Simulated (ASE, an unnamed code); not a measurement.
**ZnP2(001) slab (96 atoms): cost and accuracy of settings**

One fixed geometry of ZnP2(001) slab (96 atoms) is solved on a ladder of settings. A setting counts as converged where the r.m.s. difference of forces stays under 1 % of the r.m.s. force.

Method: Kohn-Sham DFT, PBE, PAW (set soft_2), plane waves, in the unnamed code.

### Step 1. The structure

The cell holds 96 atoms: 32 Zn and 64 P. Cell: a = 5.080 Å, b = 10.160 Å, c = 45.310 Å, α = 90.0°, β = 90.0°, γ = 90.0°. It derives from ZnP2 (P4_12_12, COD entry). P4_12_12 (COD entry) ZnP2 (cell 5.08, 5.08, 18.59, 90, 90, 90), (001) slab of 2 repeat layers, 1 x 2 surface cells, 10 Å of vacuum; atoms within 3.5 Å of the bottom held; not relaxed, displaced by a Gaussian of 0.02 Å. Vacuum lies along c.

What the set-up can't give: The cell is under 6 Å thick along one periodic direction, so every atom has periodic images of itself close by, which move with it.

### Step 2. Plane-wave single point

This run is the reference for what follows, at a cutoff of 420 eV.

input.yaml

```yaml
crystal:
  lattice:
    - [5.08, 0.0, 0.0]
    - [0.0, 10.16, 0.0]
    - [0.0, 0.0, 45.30985]
  atoms:
    - { symbol: Zn, position: [0.15241, 0.32014, 0.11038] }
    - { symbol: Zn, position: [0.83576, 0.18491, 0.31493] }
    - { symbol: Zn, position: [0.86532, 0.3275, 0.21232] }
    - { symbol: Zn, position: [0.13458, 0.17123, 0.4179] }
    - { symbol: Zn, position: [0.34194, 0.06954, 0.17179] }
    - { symbol: Zn, position: [0.6484, 0.43292, 0.37682] }
    - { symbol: Zn, position: [0.62913, 0.07717, 0.47933] }
    - { symbol: Zn, position: [0.36591, 0.42465, 0.27404] }
    - { symbol: P, position: [0.98873, 0.49072, 0.14196] }
    - { symbol: P, position: [0.01122, 0.00878, 0.34629] }
    - { symbol: P, position: [0.52358, 0.2478, 0.24355] }
    - { symbol: P, position: [0.48807, 0.25615, 0.44822] }
    - { symbol: P, position: [0.51843, 0.23908, 0.14107] }
    - { symbol: P, position: [0.48613, 0.26079, 0.34604] }
    - { symbol: P, position: [0.98524, 0.49488, 0.44821] }
    - { symbol: P, position: [0.01746, 0.00741, 0.24354] }
    - { symbol: P, position: [0.81389, 0.1494, 0.11474] }
    - { symbol: P, position: [0.18295, 0.35278, 0.32006] }
    - { symbol: P, position: [0.19768, 0.15641, 0.21629] }
    - { symbol: P, position: [0.79936, 0.33849, 0.42186] }
    - { symbol: P, position: [0.67921, 0.40175, 0.1675] }
    - { symbol: P, position: [0.31465, 0.10071, 0.37373] }
    - { symbol: P, position: [0.2978, 0.40833, 0.47606] }
    - { symbol: P, position: [0.6988, 0.0862, 0.27059] }
    - { symbol: Zn, position: [0.15315, 0.31663, 0.5208] }
    - { symbol: Zn, position: [0.84123, 0.18372, 0.72511] }
    - { symbol: Zn, position: [0.86808, 0.32497, 0.62338] }
    - { symbol: Zn, position: [0.13546, 0.17532, 0.82825] }
    - { symbol: Zn, position: [0.35028, 0.06426, 0.58112] }
    - { symbol: Zn, position: [0.65647, 0.43167, 0.7867] }
    - { symbol: Zn, position: [0.63198, 0.07857, 0.8892] }
    - { symbol: Zn, position: [0.36355, 0.42348, 0.68433] }
    - { symbol: P, position: [0.98717, 0.4886, 0.55121] }
    - { symbol: P, position: [0.01276, 0.01055, 0.75712] }
    - { symbol: P, position: [0.52477, 0.24578, 0.65383] }
    - { symbol: P, position: [0.48155, 0.25476, 0.8593] }
    - { symbol: P, position: [0.5023, 0.23842, 0.55092] }
    - { symbol: P, position: [0.48258, 0.25733, 0.7556] }
    - { symbol: P, position: [0.97924, 0.4963, 0.8582] }
    - { symbol: P, position: [0.01974, 0.00563, 0.65418] }
    - { symbol: P, position: [0.81655, 0.14793, 0.52472] }
    - { symbol: P, position: [0.18636, 0.3517, 0.72965] }
    - { symbol: P, position: [0.19766, 0.15811, 0.62668] }
    - { symbol: P, position: [0.79422, 0.34363, 0.83176] }
    - { symbol: P, position: [0.68347, 0.4009, 0.57803] }
    - { symbol: P, position: [0.3165, 0.10035, 0.78318] }
    - { symbol: P, position: [0.30309, 0.40899, 0.88549] }
    - { symbol: P, position: [0.71087, 0.09216, 0.68074] }
    - { symbol: Zn, position: [0.15172, 0.81589, 0.11037] }
    - { symbol: Zn, position: [0.84695, 0.68284, 0.31527] }
    - { symbol: Zn, position: [0.8584, 0.82664, 0.21293] }
    - { symbol: Zn, position: [0.13993, 0.67081, 0.41758] }
    - { symbol: Zn, position: [0.33468, 0.56622, 0.17148] }
    - { symbol: Zn, position: [0.65566, 0.93234, 0.37718] }
    - { symbol: Zn, position: [0.63826, 0.57367, 0.47895] }
    - { symbol: Zn, position: [0.36152, 0.92067, 0.27497] }
    - { symbol: P, position: [0.99781, 0.9914, 0.14153] }
    - { symbol: P, position: [0.01394, 0.50822, 0.34645] }
    - { symbol: P, position: [0.52658, 0.74384, 0.24384] }
    - { symbol: P, position: [0.47963, 0.75374, 0.44977] }
    - { symbol: P, position: [0.51241, 0.73571, 0.14055] }
    - { symbol: P, position: [0.4868, 0.75893, 0.34493] }
    - { symbol: P, position: [0.97973, 0.99196, 0.44897] }
    - { symbol: P, position: [0.02813, 0.50443, 0.2431] }
    - { symbol: P, position: [0.8114, 0.64637, 0.11442] }
    - { symbol: P, position: [0.18308, 0.85182, 0.31962] }
    - { symbol: P, position: [0.20698, 0.65676, 0.21724] }
    - { symbol: P, position: [0.79334, 0.84215, 0.42162] }
    - { symbol: P, position: [0.68124, 0.89957, 0.16825] }
    - { symbol: P, position: [0.31262, 0.60235, 0.3732] }
    - { symbol: P, position: [0.29535, 0.90874, 0.47548] }
    - { symbol: P, position: [0.70347, 0.59284, 0.27044] }
    - { symbol: Zn, position: [0.15081, 0.81579, 0.52078] }
    - { symbol: Zn, position: [0.84602, 0.68338, 0.72641] }
    - { symbol: Zn, position: [0.86854, 0.82627, 0.62211] }
    - { symbol: Zn, position: [0.12634, 0.6748, 0.82829] }
    - { symbol: Zn, position: [0.34588, 0.56561, 0.58308] }
    - { symbol: Zn, position: [0.6587, 0.93484, 0.78716] }
    [... 12 atom lines left out ...]
    - { symbol: P, position: [0.1983, 0.65538, 0.62679] }
    - { symbol: P, position: [0.80113, 0.84299, 0.83166] }
    - { symbol: P, position: [0.68462, 0.89991, 0.57817] }
    - { symbol: P, position: [0.31656, 0.60004, 0.78317] }
    - { symbol: P, position: [0.29674, 0.90661, 0.88596] }
    - { symbol: P, position: [0.70448, 0.59132, 0.67963] }
kpoints:
  mp_grid: { grid: [3, 1, 1] }
hamiltonian:
  xc: pbe
scf:
  occupations: { method: fermi_dirac, width: 0.025 }
output:
  forces: true
  populations: true
  dos:
    method: { smearing: { sigma: 0.1 } }
    de: 0.1
    projected: { site_lists: { P: [P], Zn: [Zn] } }
  eigenvalues: true
  write_density: true
  write_potential: true
  volumetric_format: npy
  elf: true
```

Started as:

```console
$ dft run input.yaml --threads 4 --pin off --max-ram 8192MiB --backend cpu --events-out ev --progress --plain --runs-dir out
```

Numbers of over 12 decimals in the logs are rounded to 6 here.

The log of the run:

```text
Engine: dft, x86_64-unknown-linux-gnu
Pseudopotentials: kind: paw
Pseudopotential: Zn, paw, valence charge 12, recommended cutoff 420 eV (normal), Zn.paw
Pseudopotential: P, paw, valence charge 5, recommended cutoff 420 eV (normal), P.paw
[... 5 lines on functional and potentials left out ...]
Crystal: 96 atoms, lattice volume = 2338.568 Å³
Basis set: ecut = 420 eV, 45635 PW (Γ), exchange–correlation on 72×144×640 points (8 copies of the dense FFT grid, shifted against one another)
Bands: 448, of which v1, the nominal top of the filled ones, is band 352 counted from 1 (351 counted from 0)
Symmetry: 1 space group operations
Space group: P1 (ITA 1), of the structure as read, at distance tolerance 1.3e-4 Å
k-points: 2 of 3 (time reversal used)
[... 5 lines on functional and potentials left out ...]
Initial density: superposition of atomic densities (neutral atoms: chi_scale 0, normalization atom), corrected by the library's trained network
Initial wavefunctions: pseudopotential atomic-orbital guess
Functional: x = pbe(κ = 0.804, μ = 0.219515), c = pbe(β = 0.066725)
SCF iter   1: F=—  HF=-154592.753482 eV  |F-HF|=—  |Δ(HF+E_count)|=         —  Δρ=2.06e-3  dr2=1.66e-1  ethr=1.77e-3  ⟨swp⟩=8.5  Hψ=4678  notcnv=0  defer=115
preconditioner: auto → Resta (q_TF=auto, 2.234 Å⁻¹)  ε∞=5.7  [insulator: Δε(μ)=1.094 eV  Ē_g=9.356 eV  σ=0.025 eV  W_gap=1.00  n_scr=424 (ndim 8)  ℏωp=20.4 eV  f_vac=0.176  D(μ)=0.00/eV (n_scr^D=0)  ε∞_Penn≈5.7  vacuum switching on, ρ_ref=6.3e-3 e/Å³]
SCF iter   2: F=—  HF=-154592.708068 eV  |F-HF|=—  |Δ(HF+E_count)|=   4.54e-2  Δρ=1.07e-3  dr2=4.36e-2  ethr=2.36e-5  ⟨swp⟩=2.5  Hψ=1683  notcnv=0  defer=177
SCF iter   3: F=—  HF=-154592.707228 eV  |F-HF|=—  |Δ(HF+E_count)|=   8.40e-4  Δρ=5.59e-4  dr2=6.61e-3  ethr=6.19e-6  ⟨swp⟩=2.0  Hψ=1416  notcnv=0  defer=177
SCF iter   4: F=—  HF=-154592.705493 eV  |F-HF|=—  |Δ(HF+E_count)|=   1.74e-3  Δρ=2.26e-4  dr2=1.24e-3  ethr=9.39e-7  ⟨swp⟩=3.0  Hψ=1356  notcnv=0  defer=177
SCF iter   5: F=—  HF=-154592.705738 eV  |F-HF|=—  |Δ(HF+E_count)|=   2.45e-4  Δρ=6.47e-5  dr2=2.20e-4  ethr=1.76e-7  ⟨swp⟩=2.0  Hψ=1474  notcnv=0  defer=177
SCF iter   6: F=—  HF=-154592.705835 eV  |F-HF|=—  |Δ(HF+E_count)|=   9.68e-5  Δρ=3.94e-5  dr2=4.82e-5  ethr=3.12e-8  ⟨swp⟩=2.5  Hψ=1412  notcnv=0  defer=177
SCF iter   7: F=—  HF=-154592.706359 eV  |F-HF|=—  |Δ(HF+E_count)|=   5.24e-4  Δρ=2.14e-5  dr2=9.93e-6  ethr=6.84e-9  ⟨swp⟩=3.0  Hψ=1403  notcnv=0  defer=177
SCF iter   8: F=—  HF=-154592.706358 eV  |F-HF|=—  |Δ(HF+E_count)|=   6.47e-7  Δρ=5.72e-6  dr2=1.21e-6  ethr=1.41e-9  ⟨swp⟩=2.0  Hψ=1321  notcnv=0  defer=177
SCF iter   9: F=—  HF=-154592.706359 eV  |F-HF|=—  |Δ(HF+E_count)|=   6.66e-7  Δρ=2.09e-6  dr2=1.62e-7  ethr=1.72e-10  ⟨swp⟩=3.0  Hψ=1386  notcnv=0  defer=177
SCF iter  10: F=-154592.706359 eV  HF=-154592.706359 eV  |F-HF|=2.32e-8  |Δ(HF+E_count)|=   1.63e-7  Δρ=1.12e-6  dr2=3.82e-8  ethr=1.42e-11  ⟨swp⟩=20.5  Hψ=9359  notcnv=0
SCF 1 converged in 10 iterations: F = -154592.706359 eV  dr2 = 3.82e-8
  greatest PAW one-centre occupation: 0.984 electrons in one spin orbital (limit 2), on the Zn atom at site 0 (counted from 0), in its partial waves of l = 2
WARN: The output density's exchange-correlation potential varies sharply where the density is thin. Do not read a vacuum level from v_tot or v_xc, or from such a field of the output density. On a cell that repeats whose density bears no net charge and no dipole along the vacuum's axis use v_es (v_loc + v_h of the components); [...]
SCF converged after 10 iterations
Free energy (F): -154592.706359 eV
Harris-Foulkes:  -154592.706359 eV  (|F-HF|=2.32e-8)
Internal energy: -154592.706359 eV  (E = F + TS)
E sigma→0 (E₀):  -154592.706359 eV
Fermi energy:    4.954228 eV
--- Per-component energies (eV) ---
  E_band       = -1065.527451
  E_kinetic    = 8707.850337
  E_local      = -283820.977190  (includes V_loc(G=0)·N_el)
  E_nonlocal   = 21716.620331
  E_hartree    = 135467.112174
  E_xc         = -8344.149717
  E_vxc        = -5572.832690  (∫ρ·V_xc dr)
  E_paw        = -94840.050731  (= ΣΔE_a)
  E_vpaw       = -13030.333821  (= ΣTr[D̂ρ^β])
  E_aug_tail   = -0.011197  (compensation charges beyond the density's cutoff)
  E_ewald      = 66520.899635
  E_smearing   = -0.000000  (= −TS)
  E_closure    = -0.000000  (closes the sum)
  Σ components = -154592.706359   (vs F -154592.706359, Δ=0.00e0)
--- Forces (eV/Å), atoms counted from 1 ---
  atom   1  Zn    -0.17896302    -0.67749203     1.33123376
  atom   2  Zn     0.25424238    -0.04856650     0.24834005
  atom   3  Zn     0.06457995    -0.00928891     0.07672417
  atom   4  Zn    -0.04411424     0.01495299     0.38415539
  atom   5  Zn     0.24898458    -0.31931540    -0.09362000
  atom   6  Zn     0.14953362     0.10181447    -0.01818263
  atom   7  Zn     0.14106634     0.00271438    -0.03541466
  atom   8  Zn     0.06860454    -0.10121593     0.18379501
  atom   9  P      0.36866305     0.46357838    -0.34318371
  atom  10  P     -0.41340572     0.51404233     0.29623163
  atom  11  P     -0.16949792    -0.50166905     0.10942240
  atom  12  P     -0.82091934    -0.37609171     0.60928381
  atom  13  P     -0.33125469     0.28908439    -0.46151744
  atom  14  P      0.36071516    -0.15403007     0.18072981
[...]
atom  95  P     -0.03906579    -0.28981712     1.11150244
  atom  96  P     -0.44272268     0.28339934     0.76412719
  max |Σ_I F_I| component: 1.05e-5 eV/Å
--- Band table (eV) ---
  k-point 0: bands = ["-9.2424", "-9.2136", "-9.1556", "-9.1002", [... 432 levels ...], "8.9598", "9.0612", "9.0828", "9.1292", "9.1373", "9.1694", "9.2105", "9.3389", "9.3692", "9.4139", "9.4201", "9.4584"]
  k-point 1: bands = ["-8.9687", "-8.9556", "-8.9105", "-8.8393", [... 432 levels ...], "9.0803", "9.0956", "9.1095", "9.1627", "9.1726", "9.1871", "9.2340", "9.2593", "9.2799", "9.2903", "9.3124", "9.3319"]
--- Löwdin populations: 96 sites ---
  site symbol       q [e]
     0     Zn     10.9007
     1     Zn     10.7979
     2     Zn     10.7872
[...]
95      P      5.4282
  spilling = 0.014610 (of n_electrons = 704.000000)
```

The job ended after 2.5 min (4 threads of Intel Xeon Platinum 8259CL at 2.50GHz (Skylake/Cascade Lake), shared host; peak memory 5.4 GiB).

The program notes that it cut back its work space to fit the memory limit and the exchange-correlation potential is rough where the density is thin.

Read from the output:

```yaml
free_energy: -154592.7064 eV
free_energy_per_atom: -1610.3407 eV/atom
scf_cycles: 10
r_m_s_force_component: 0.3896 eV/Å
longest_force: 1.504 eV/Å
fermi_energy: 4.954 eV
spacing_of_highest_filled_and_lowest_empty_level: 0.9667 eV
potential_in_mid_vacuum_over_the_fermi_level: 3.859 eV
potential_4p5_a_over_the_upper_face: 3.865 eV
potential_4p5_a_under_the_lower_face: 3.852 eV
spilling_of_the_projection: 0.01461
```

The r.m.s. force component of 0.39 eV/Å sets the scale for the differences below.

### Step 3. Cutoff 250 eV

A lower cutoff means fewer plane waves; the question is what that does to the forces. It goes from 420 to 250 eV.

input.yaml, the sections that differ from step 2:

```yaml
output:
  forces: true
  populations: true
  dos:
    method: { smearing: { sigma: 0.15 } }
    de: 0.1
    projected: { site_lists: { P: [P], Zn: [Zn] } }
  eigenvalues: true
basis:
  ecutwfc: "250 eV"
# crystal, kpoints, hamiltonian, scf: as in step 2
```

The log of the run:

```text
Warning: basis.ecutwfc = 250 eV is below the records' recommended 420 eV, and the density's cutoff is lower with it unless basis.ecutrho_ratio is high enough to keep the records' density cutoff: compare with a run at a higher cutoff
[...]
Crystal: 96 atoms, lattice volume = 2338.568 Å³
Basis set: ecut = 250 eV, 21075 PW (Γ), exchange–correlation on 54×108×480 points (8 copies of the dense FFT grid, shifted against one another)
Bands: 448, of which v1, the nominal top of the filled ones, is band 352 counted from 1 (351 counted from 0)
Symmetry: 1 space group operations
[...]
k-points: 2 of 3 (time reversal used)
[...]
SCF iter   1: F=—  HF=-154551.046875 eV  |F-HF|=—  |Δ(HF+E_count)|=         —  Δρ=1.05e-2  dr2=1.21e0  ethr=1.77e-3  ⟨swp⟩=8.5  Hψ=4631  notcnv=0  defer=63
[...]
SCF iter  11: F=-154546.370178 eV  HF=-154546.370178 eV  |F-HF|=1.24e-8  |Δ(HF+E_count)|=   1.04e-7  Δρ=7.85e-7  dr2=1.82e-8  ethr=1.42e-11  ⟨swp⟩=6.0  Hψ=3019  notcnv=0
SCF 1 converged in 11 iterations: F = -154546.370178 eV  dr2 = 1.82e-8
[...]
SCF converged after 11 iterations
Free energy (F): -154546.370178 eV
[...]
Internal energy: -154546.370178 eV  (E = F + TS)
E sigma→0 (E₀):  -154546.370178 eV
Fermi energy:    4.949261 eV
[...]
--- Forces (eV/Å), atoms counted from 1 ---
  atom   1  Zn    -0.15627731    -0.66148819     1.24186215
  atom   2  Zn     0.27194078    -0.03993237     0.22486766
  atom   3  Zn     0.06508988    -0.00993303     0.04867304
  atom   4  Zn    -0.05031447     0.02400760     0.36789349
  atom   5  Zn     0.26565108    -0.32397511    -0.07027590
  atom   6  Zn     0.15254697     0.10213154     0.00900923
  atom   7  Zn     0.13972311     0.00052669    -0.00695015
  atom   8  Zn     0.06948339    -0.09781973     0.22216223
  atom   9  P      0.25051146     0.48494731    -0.35004120
  atom  10  P     -0.30369765     0.48239147     0.29964938
  atom  11  P     -0.21131391    -0.61977162     0.11815069
  atom  12  P     -0.78950183    -0.26703389     0.62035321
  atom  13  P     -0.25317470     0.33592697    -0.47205865
  atom  14  P      0.24963604    -0.19752775     0.18027689
[...]
atom  95  P     -0.07697082    -0.33300737     1.06569675
  atom  96  P     -0.40799434     0.32656738     0.66743514
  max |Σ_I F_I| component: 1.84e-5 eV/Å
--- Band table (eV) ---
[...]
--- Löwdin populations: 96 sites ---
  site symbol       q [e]
     0     Zn     10.8958
     1     Zn     10.7995
     2     Zn     10.7896
[...]
95      P      5.4316
  spilling = 0.014236 (of n_electrons = 704.000000)
```

Run time: 69 s. Hardware: 4 threads; peak memory 3.9 GiB; 4.4 min of CPU time.

The program notes that the cutoff lies under the one recommended for these potentials.

Forces differ from the reference by 56 meV/Å r.m.s., 14 % of their size, far over a tolerance of 1 %; the energy by +483 meV/atom and the gap by +0.012 eV. The setting is coarser than the default on purpose.

### Step 4. Functional LDA

LDA has no gradient correction and tends to overbind.

This step: Kohn-Sham DFT, LDA, PAW (set soft_2), plane waves (unnamed code).

input.yaml, the sections that differ from step 3:

```yaml
hamiltonian:
  xc: lda
output:
  forces: true
  populations: true
  dos:
    method: { smearing: { sigma: 0.08 } }
    de: 0.1
    projected: { site_lists: { P: [P], Zn: [Zn] } }
  eigenvalues: true
# crystal, kpoints, scf: as in step 3
# basis: removed
```

The log of the run:

```text
[...]
Crystal: 96 atoms, lattice volume = 2338.568 Å³
Basis set: ecut = 420 eV, 45635 PW (Γ)
Bands: 448, of which v1, the nominal top of the filled ones, is band 352 counted from 1 (351 counted from 0)
Symmetry: 1 space group operations
[...]
k-points: 2 of 3 (time reversal used)
[...]
SCF iter   1: F=—  HF=-150356.782702 eV  |F-HF|=—  |Δ(HF+E_count)|=         —  Δρ=4.59e-3  dr2=4.83e-1  ethr=1.77e-3  ⟨swp⟩=8.5  Hψ=4704  notcnv=0  defer=120
[...]
SCF iter   9: F=—  HF=-150356.631075 eV  |F-HF|=—  |Δ(HF+E_count)|=   1.80e-8  Δρ=2.55e-6  dr2=3.66e-7  ethr=2.83e-10  ⟨swp⟩=3.0  Hψ=1346  notcnv=0  defer=177
SCF iter  10: F=-150356.631075 eV  HF=-150356.631075 eV  |F-HF|=3.86e-8  |Δ(HF+E_count)|=   1.40e-8  Δρ=1.26e-6  dr2=7.57e-8  ethr=1.42e-11  ⟨swp⟩=16.0  Hψ=5865  notcnv=0
SCF 1 converged in 10 iterations: F = -150356.631075 eV  dr2 = 7.57e-8
[...]
SCF converged after 10 iterations
Free energy (F): -150356.631075 eV
[...]
Internal energy: -150356.631075 eV  (E = F + TS)
E sigma→0 (E₀):  -150356.631075 eV
Entropy (-TS):   -0.000000 eV (-0.000 meV/atom)
Fermi energy:    4.659258 eV
[...]
Σ components = -150356.631075   (vs F -150356.631075, Δ=0.00e0)
--- Forces (eV/Å), atoms counted from 1 ---
  atom   1  Zn    -0.27087542    -0.73881473     1.72803913
  atom   2  Zn     0.22175485    -0.08817049     0.30857821
  atom   3  Zn     0.01907530    -0.00110958     0.15189425
  atom   4  Zn    -0.00033408     0.00439175     0.41608431
[...]
atom  96  P     -0.47439028     0.25794307     0.79698521
  max |Σ_I F_I| component: 2.22e-4 eV/Å
--- Band table (eV) ---
[...]
--- Löwdin populations: 96 sites ---
  site symbol       q [e]
     0     Zn     10.9240
     1     Zn     10.8184
     2     Zn     10.8072
[...]
95      P      5.4133
  spilling = 0.014983 (of n_electrons = 704.000000)
```

Wall time 2.1 min (4 threads); peak memory 5.5 GiB; 7.8 min of CPU time.

Forces differ from the reference by 83 meV/Å r.m.s., 21 % of their size; the gap by -0.078 eV.

[end of part 1 of 2]

[Logs are printed without paths, hosts, clocks, repeated set-up lines and the standing remarks that a program may print on its own settings, such as how far it seeks lower states.]

[Hosts, paths, dates, database ids (printed as entryN), source tags and the programs' standing remarks are cut or masked in the printed files.]
